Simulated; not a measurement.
# Magnetic state of CuNi3N from several starts

A self-consistent run ends on one state, which hangs on the start. Several orders of CuNi3N are therefore started and their energies compared.

Method: PBE; plane-wave spin-polarised DFT, collinear, default PAW files, self-consistent single point.

### Step 1. The structure

Symmetry: Pm-3m, No. 221, cubic system. The conventional cell has a = 3.702 Å, b = 3.702 Å, c = 3.702 Å, α = 90.00°, β = 90.00°, γ = 90.00°. Nearest to Cu lie 12 Ni at 2.62 Å. Ni has 2 N at 1.85 Å nearest. Nearest to N lie 6 Ni at 1.85 Å. Farther neighbours and most contacts between anions are not listed.

### Step 2. Run 1 (ferro +++)

The first start has every moment pointing the same way.

The input, input.yaml:

```yaml
crystal:
  lattice:
    - [3.7021274633, 0.0, 0.0]
    - [0.0, 3.7021274633, 0.0]
    - [0.0, 0.0, 3.7021274633]
  atoms:
    - { symbol: Cu, position: [0.0, 0.0, 0.0] }
    - { symbol: Ni, position: [0.0, 0.5, 0.5], spin: 1.0 }
    - { symbol: Ni, position: [0.5, 0.5, 0.0], spin: 1.0 }
    - { symbol: Ni, position: [0.5, 0.0, 0.5], spin: 1.0 }
    - { symbol: "N", position: [0.5, 0.5, 0.5] }
magnetization:
  spin_polarized: true
kpoints:
  mp_grid: { grid: [10, 10, 10] }
hamiltonian:
  xc: pbe
scf:
  occupations: { method: fermi_dirac, width: 0.1 }
checkpoint:
  write: ground.run
  compress: false
  write_wavefunctions: false
  write_every: 100000
```

Command:

```
$ dft run input.yaml --threads 4 --pin off --max-ram 8192MiB --backend cpu --events-out ev --progress --plain --runs-dir out
```

Numbers of over 12 decimals in the logs are rounded to 6 here.

What it wrote:

```text
Engine: dft, aarch64-unknown-linux-gnu
Pseudopotentials: kind: paw
Pseudopotential: Cu, paw, valence charge 19, recommended cutoff 420 eV (normal), Cu.paw
Pseudopotential: Ni, paw, valence charge 18, recommended cutoff 420 eV (normal), Ni.paw
Pseudopotential: N, paw, valence charge 5, recommended cutoff 420 eV (normal), N.paw
Functional definition: PBE
  parameter kappa = 0.804
  parameter beta = 0.066725
  exchange = pbe_x(kappa = kappa, mu = beta*pi^2/3)
  correlation = pbe_c(beta = beta)
Crystal: 5 atoms, lattice volume = 50.740 Å³
Basis set: ecut = 420 eV, 1021 PW (Γ)
Bands: 49, of which v1, the nominal top of the filled ones, is band 39 counted from 1 (38 counted from 0)
Symmetry: 48 space group operations
Space group: Pm-3m (ITA 221), of the structure as read, at distance tolerance 3.7e-5 Å
Magnetic group: BNS 221.92 (UNI 1594), of the structure as read, at distance tolerance 3.7e-5 Å
k-points: 56 of 1000
Non-local potential: Cu, projectors of the file, l = 0: 3, l = 1: 2, l = 2: 3, l = 3: 1
Non-local potential: Ni, projectors of the file, l = 0: 3, l = 1: 2, l = 2: 3, l = 3: 1
Non-local potential: N, projectors of the file, l = 0: 2, l = 1: 2, l = 2: 1
PAW form: soft (Blöchl's): semilocal exchange-correlation on the pseudo side does not see the compensation charge
PAW one-centre angular grid: Cu, 590 points (default); XC on 64 Gauss nodes
PAW one-centre angular grid: Ni, 590 points (default); XC on 64 Gauss nodes
PAW one-centre angular grid: N, 110 points (default); XC on 64 Gauss nodes
Initial density: superposition of atomic densities (chi_scale 0.1, normalization cell, long waves kept (reshape's long-wave potential 0.01 eV rms))
Starting moments: Σ|m| = 3 μB on 3 of 5 sites
Initial wavefunctions: pseudopotential atomic-orbital guess
Functional: x = pbe(κ = 0.804, μ = 0.219515), c = pbe(β = 0.066725)
SCF iter   1: F=—  HF=-24522.900070 eV  |F-HF|=—  |Δ(HF+E_count)|=         —  Δρ=1.10e-1 (↑7.80e-2 ↓1.10e-1)  dr2=6.52e0  dr2_m=1.87e0  M=1.183 μB ∫|m|=1.268 μB  β_m=0.30  ethr=3.10e-3  ⟨swp⟩=5.6  Hψ=17289  notcnv=0  defer=82
Mixer restart at iter 1: flushing history
preconditioner: auto → Kerker (q_TF=auto, 2.931 Å⁻¹)  [metal: Δε(μ)=0.007 eV  Ē_g=9.569 eV  σ=0.100 eV  W_gap=0.02  n_scr=18 (ndim 8)  ℏωp=35.4 eV  f_vac=0.000  D(μ)=6.20/eV (n_scr^D=80)]
spin=Collinear: Kerker preconditioning applied to the charge; magnetization (m = ρ↑ − ρ↓) channel mixes plain (no charge-response kernel on spin).
SCF iter   2: F=—  HF=-24525.277593 eV  |F-HF|=—  |Δ(HF+E_count)|=    2.38e0  Δρ=6.83e-2 (↑4.45e-2 ↓6.83e-2)  dr2=5.39e-1  dr2_m=1.10e0  M=1.072 μB ∫|m|=1.185 μB  β_m=0.37  ethr=3.10e-3  ⟨swp⟩=3.0  Hψ=10235  notcnv=0  defer=237
SCF iter   3: F=—  HF=-24526.584640 eV  |F-HF|=—  |Δ(HF+E_count)|=    1.31e0  Δρ=6.82e-2 (↑3.52e-2 ↓6.82e-2)  dr2=1.80e0  dr2_m=8.39e-1  M=0.819 μB ∫|m|=0.892 μB  β_m=0.28  ethr=6.91e-4  ⟨swp⟩=2.3  Hψ=11703  notcnv=0  defer=254
SCF iter   4: F=—  HF=-24528.109866 eV  |F-HF|=—  |Δ(HF+E_count)|=    1.53e0  Δρ=2.85e-2 (↑2.77e-2 ↓2.85e-2)  dr2=1.02e-1  dr2_m=3.07e-1  M=0.599 μB ∫|m|=0.667 μB  β_m=0.53  ethr=6.91e-4  ⟨swp⟩=3.0  Hψ=9451  notcnv=0  defer=254
SCF iter   5: F=—  HF=-24528.338598 eV  |F-HF|=—  |Δ(HF+E_count)|=   2.29e-1  Δρ=1.18e-2 (↑8.10e-3 ↓1.18e-2)  dr2=1.03e-1  dr2_m=1.48e-2  M=0.215 μB ∫|m|=0.248 μB  β_m=0.59  ethr=1.31e-4  ⟨swp⟩=2.0  Hψ=9730  notcnv=0  defer=262
SCF iter   6: F=—  HF=-24528.359552 eV  |F-HF|=—  |Δ(HF+E_count)|=   2.10e-2  Δρ=1.19e-2 (↑1.19e-2 ↓7.05e-3)  dr2=9.41e-2  dr2_m=4.79e-3  M=0.140 μB ∫|m|=0.159 μB  β_m=0.80  ethr=1.31e-4  ⟨swp⟩=2.0  Hψ=8317  notcnv=0  defer=262
SCF iter   7: F=—  HF=-24528.381116 eV  |F-HF|=—  |Δ(HF+E_count)|=   2.16e-2  Δρ=8.11e-3 (↑8.11e-3 ↓6.24e-3)  dr2=7.15e-2  dr2_m=8.25e-4  M=0.088 μB ∫|m|=0.098 μB  β_m=0.82  ethr=1.21e-4  ⟨swp⟩=2.0  Hψ=6490  notcnv=0  defer=262
SCF iter   8: F=—  HF=-24528.373595 eV  |F-HF|=—  |Δ(HF+E_count)|=   7.52e-3  Δρ=1.81e-3 (↑1.81e-3 ↓9.61e-4)  dr2=3.23e-3  dr2_m=1.51e-4  M=0.038 μB ∫|m|=0.043 μB  β_m=0.91  ethr=9.17e-5  ⟨swp⟩=2.1  Hψ=6973  notcnv=0  defer=262
SCF iter   9: F=—  HF=-24528.373707 eV  |F-HF|=—  |Δ(HF+E_count)|=   1.12e-4  Δρ=7.75e-4 (↑7.75e-4 ↓3.05e-4)  dr2=4.45e-4  dr2_m=5.25e-5  M=0.018 μB ∫|m|=0.020 μB  β_m=0.96  ethr=4.14e-6  ⟨swp⟩=1.6  Hψ=6443  notcnv=0  defer=262
SCF iter  10: F=—  HF=-24528.373730 eV  |F-HF|=—  |Δ(HF+E_count)|=   2.38e-5  Δρ=2.05e-4 (↑2.05e-4 ↓1.82e-4)  dr2=6.85e-5  dr2_m=1.84e-7  M=0.002 μB ∫|m|=0.002 μB  β_m=0.98  ethr=5.70e-7  ⟨swp⟩=1.6  Hψ=6323  notcnv=0  defer=262
SCF iter  11: F=—  HF=-24528.373723 eV  |F-HF|=—  |Δ(HF+E_count)|=   7.93e-6  Δρ=7.16e-5 (↑6.94e-5 ↓7.16e-5)  dr2=7.76e-6  dr2_m=2.02e-8  M=-0.000 μB ∫|m|=0.001 μB  β_m=0.99  ethr=8.78e-8  ⟨swp⟩=2.2  Hψ=7426  notcnv=0  defer=262
SCF iter  12: F=—  HF=-24528.373722 eV  |F-HF|=—  |Δ(HF+E_count)|=   4.46e-7  Δρ=5.60e-5 (↑5.60e-5 ↓4.60e-5)  dr2=3.28e-6  dr2_m=4.95e-8  M=-0.001 μB ∫|m|=0.001 μB  β_m=0.80  ethr=9.95e-9  ⟨swp⟩=2.0  Hψ=7724  notcnv=0  defer=262
SCF iter  13: F=—  HF=-24528.373722 eV  |F-HF|=—  |Δ(HF+E_count)|=   3.23e-7  Δρ=1.74e-5 (↑1.74e-5 ↓1.08e-5)  dr2=2.23e-7  dr2_m=1.35e-8  M=-0.000 μB ∫|m|=0.000 μB  β_m=0.90  ethr=4.21e-9  ⟨swp⟩=2.1  Hψ=6814  notcnv=0  defer=262
SCF iter  14: F=—  HF=-24528.373722 eV  |F-HF|=—  |Δ(HF+E_count)|=   1.79e-8  Δρ=6.03e-6 (↑5.20e-6 ↓6.03e-6)  dr2=3.21e-8  dr2_m=8.72e-10  M=-0.000 μB ∫|m|=0.000 μB  β_m=0.95  ethr=2.86e-10  ⟨swp⟩=2.3  Hψ=7783  notcnv=0  defer=262
SCF iter  15: F=—  HF=-24528.373722 eV  |F-HF|=—  |Δ(HF+E_count)|=   2.31e-9  Δρ=1.91e-6 (↑1.91e-6 ↓1.16e-6)  dr2=2.84e-9  dr2_m=8.47e-11  M=-0.000 μB ∫|m|=0.000 μB  β_m=0.82  ethr=4.11e-11  ⟨swp⟩=2.0  Hψ=7379  notcnv=0  defer=262
SCF iter  16: F=-24528.373722 eV  HF=-24528.373722 eV  |F-HF|=1.13e-10  |Δ(HF+E_count)|=  8.73e-10  Δρ=3.15e-7 (↑3.02e-7 ↓3.15e-7)  dr2=1.20e-10  dr2_m=5.32e-13  M=-0.000 μB ∫|m|=0.000 μB  ethr=3.64e-12  ⟨swp⟩=1.7  Hψ=14822  notcnv=0
SCF 1 converged in 16 iterations: F = -24528.373722 eV  dr2 = 1.20e-10
  greatest PAW one-centre occupation: 1.001 electrons in one spin orbital (limit 2), on the Ni atom at site 3 (counted from 0), in its partial waves of l = 1
WARN: the starting moments were not kept: the SCF closed with an absolute magnetisation of 1.7e-6 μB, where they sum to 3 μB in size (3 sites). That is at most 0.1 of that sum. Measured as dr2_m measures the in/out step, that magnetisation stands 1.5e-12 eV from none, at or under the dr2_threshold of 1.0e-7 eV: it is no larger than a step whose dr2_m would equal this threshold. The system may hold no moment; this SCF [...]
SCF converged after 16 iterations
Magnetization: -0.0000 μB (39.0000 up, 39.0000 down)
Absolute magnetization: 0.0000 μB (∫|ρ↑−ρ↓|, with the PAW one-centre terms)
Spin contamination: 0.0000 ħ² per cell (⟨S²⟩ above its minimum at these occupations)
Per-site moments (μB) at R_I (Å): [(7.574912350259119e-8, 1.079842), (-4.2721456269106523e-7, 0.763564), (-4.2721456246100854e-7, 0.763564), (-4.27214562869232e-7, 0.763564), (7.639915375933124e-8, 0.763564)]
Free energy (F): -24528.373722 eV
Harris-Foulkes:  -24528.373722 eV  (|F-HF|=1.13e-10)
Internal energy: -24528.219985 eV  (E = F + TS)
E sigma→0 (E₀):  -24528.296854 eV
Entropy (-TS):   -0.153736 eV (-30.747 meV/atom)
Fermi energy:    17.048548 eV
--- Per-component energies (eV) ---
  E_band       = -1228.947638
  E_kinetic    = 1281.850253
  E_local      = -15028.949605  (includes V_loc(G=0)·N_el)
  E_nonlocal   = 2355.969117
  E_hartree    = 6373.140629
  E_xc         = -403.523085
  E_vxc        = -519.477205  (∫ρ·V_xc dr)
  E_paw        = -6689.334271  (= ΣΔE_a)
  E_vpaw       = -2064.624796  (= ΣTr[D̂ρ^β])
  E_aug_tail   = 0.001901  (compensation charges beyond the density's cutoff)
  E_ewald      = -12417.374923
  E_smearing   = -0.153736  (= −TS)
  E_closure    = 0.000000  (closes the sum)
  Σ components = -24528.373722   (vs F -24528.373722, Δ=0.00e0)
```

It took 7.2 s on 4 threads of Arm Neoverse V2, shared host; peak memory 0.54 GiB; 27 s of CPU time.

The site moment vanishes on all atoms.

The run ends non-magnetic by the rule used here (no moment over 0.15 μB; the largest is 0.000).

### Step 3. Order 2, typed as ferri ++−

Opposed moments come next; the k mesh has the same density, so that energies compare.

input.yaml, the sections that differ from step 2:

```yaml
crystal:
  lattice:
    - [3.7021274633, 0.0, 0.0]
    - [0.0, 3.7021274633, 0.0]
    - [0.0, 0.0, 3.7021274633]
  atoms:
    - { symbol: Cu, position: [0.0, 0.0, 0.0] }
    - { symbol: Ni, position: [0.0, 0.5, 0.5], spin: 1.0 }
    - { symbol: Ni, position: [0.5, 0.5, 0.0], spin: 1.0 }
    - { symbol: Ni, position: [0.5, 0.0, 0.5], spin: -1.0 }
    - { symbol: "N", position: [0.5, 0.5, 0.5] }
output:
  write_density: true
  write_potential: true
  elf: true
  volumetric_format: npy
# magnetization, kpoints, hamiltonian, scf, checkpoint: as in step 2
```

What it wrote:

```text
[...]
Crystal: 5 atoms, lattice volume = 50.740 Å³
Basis set: ecut = 420 eV, 1021 PW (Γ)
Bands: 49, of which v1, the nominal top of the filled ones, is band 39 counted from 1 (38 counted from 0)
Symmetry: 16 space group operations
[...]
k-points: 126 of 1000
[...]
Starting moments: Σ|m| = 3 μB on 3 of 5 sites
[...]
SCF iter   1: F=—  HF=-24522.927994 eV  |F-HF|=—  |Δ(HF+E_count)|=         —  Δρ=1.12e-1 (↑1.05e-1 ↓1.12e-1)  dr2=6.77e0  dr2_m=3.00e0  M=0.526 μB ∫|m|=0.864 μB  β_m=0.30  ethr=3.10e-3  ⟨swp⟩=5.3  Hψ=38603  notcnv=0  defer=232
[...]
SCF iter  16: F=-24528.373722 eV  HF=-24528.373722 eV  |F-HF|=1.99e-8  |Δ(HF+E_count)|=   1.47e-8  Δρ=3.27e-6 (↑3.27e-6 ↓3.23e-6)  dr2=1.55e-8  dr2_m=2.19e-11  M=0.000 μB ∫|m|=0.000 μB  ethr=1.28e-10  ⟨swp⟩=7.4  Hψ=40671  notcnv=0
SCF 1 converged in 16 iterations: F = -24528.373722 eV  dr2 = 1.55e-8
[...]
SCF converged after 16 iterations
Magnetization: 0.0000 μB (39.0000 up, 39.0000 down)
Absolute magnetization: 0.0000 μB (∫|ρ↑−ρ↓|, with the PAW one-centre terms)
[...]
Per-site moments (μB) at R_I (Å): [(-4.778830108904456e-7, 1.079842), (6.3860024392433996e-6, 0.763564), (6.386002438949581e-6, 0.763564), (8.690346390747303e-6, 0.763564), (1.7368386469430558e-6, 0.763564)]
Free energy (F): -24528.373722 eV
[...]
Internal energy: -24528.219986 eV  (E = F + TS)
E sigma→0 (E₀):  -24528.296854 eV
Entropy (-TS):   -0.153736 eV (-30.747 meV/atom)
Fermi energy:    17.048526 eV
[...]
--- Band table (eV; the first three rows and the last of 252) ---
  k-point 0 ↑: bands = [... 35 lower, 16.4473, 16.5824, 16.5824, 16.5824, 16.7818, 19.0463, 21.9146, 21.9146, ... 6 higher]
  k-point 1 ↑: bands = [... 35 lower, 16.4546, 16.4984, 16.4985, 16.5813, 16.7445, 19.1215, 21.3368, 22.0482, ... 6 higher]
  k-point 2 ↑: bands = [... 35 lower, 16.4476, 16.4786, 16.4786, 16.5787, 16.6379, 19.3247, 20.4976, 22.3994, ... 6 higher]
  k-point 125 ↓: bands = [... 35 lower, 16.5330, 16.5330, 16.5330, 16.5414, 16.5414, 18.6026, 18.6026, 18.6026, ... 6 higher]
```

Run time: 44 s. Hardware: 4 threads; peak memory 0.92 GiB.

The site moment vanishes on all atoms.

The run ends non-magnetic by the rule used here (no moment over 0.15 μB; the largest is 0.000).

Valence density in the ac plane at fractional y = 0.500, with atoms of Ni and N within 0.2 Å of it. It is the smooth field of the valence electrons, not physical close to the nuclei.

Ten steps, logarithmic in the rise over the least value, from '_' (0 e/Å³) to '@' (46 e/Å³), each cell a mean:
```
________::++%%%%##==::______
________..--++**++::..______
__________..::::::..________
::::..__....::::::..____..::
**++--....::------::....==**
@@%%++::::--======--::::++%%
@@%%++::::--======--::--**%%
##**==....::--==--::..::==**
==--::......::::::......::--
..________..::::....______..
________..::====--::________
________::++##%%##==..______
________::**@@@@%%++::______
```
Columns run along a (3.7 Å), rows up along c (3.7 Å). Atoms in or near the plane, at fractional coordinates: Ni at (0.00, 0.50), Ni at (0.50, 0.00), N at (0.50, 0.50).

ELF in the ac plane at fractional y = 0.500, with atoms of Ni and N within 0.2 Å of it. It is the smooth field of the valence electrons, not physical close to the nuclei.

Ten even steps from '0' (0.16) to '9' (0.75), each cell a mean:
```
11000256420011
01000122200010
00000001000000
10002567641000
32105999983013
75116942695025
75217930595026
43105987994013
11003789862001
00000112100000
00000011100000
11000245410011
11001368520001
```
Columns run along a (3.7 Å), rows up along c (3.7 Å). Atoms in or near the plane, at fractional coordinates: Ni at (0.00, 0.50), Ni at (0.50, 0.00), N at (0.50, 0.50).

### Step 4. What came out

| Item | Value |
| --- | --- |
| lowest state found | non-magnetic |
| starts that kept a moment | 0 of 2 |

What this shows: None of the 2 starts keeps a moment, so these runs find no magnetism at this level; orders in larger cells may still exist. The runs' energies spread over under 0.001 meV an atom.

What this leaves open: Only free energies at a smearing of 0.1 eV are compared; with states at the Fermi level the differences shift at zero width. Only 1 distinct collinear end states were compared; further patterns, canted and longer-period orders are not in the ranking. The cell is a computed entry of a database, at its computed volume; whether it is the phase that this substance takes at low temperature was not checked, so the results belong to this structure alone.

[Logs and program files are shortened in this print: banners, set-up blocks, solver, clock and traceback lines can be left out without a mark of their own.]

[Logs are printed without paths, hosts, clocks, repeated set-up lines and the standing remarks that a program may print on its own settings, such as how far it seeks lower states.]

[Hosts, paths, dates, database ids (printed as entryN), source tags and the programs' standing remarks are cut or masked in the printed files.]

[Where a cell is said to come from a database of computed structures, the database is the Materials Project.]
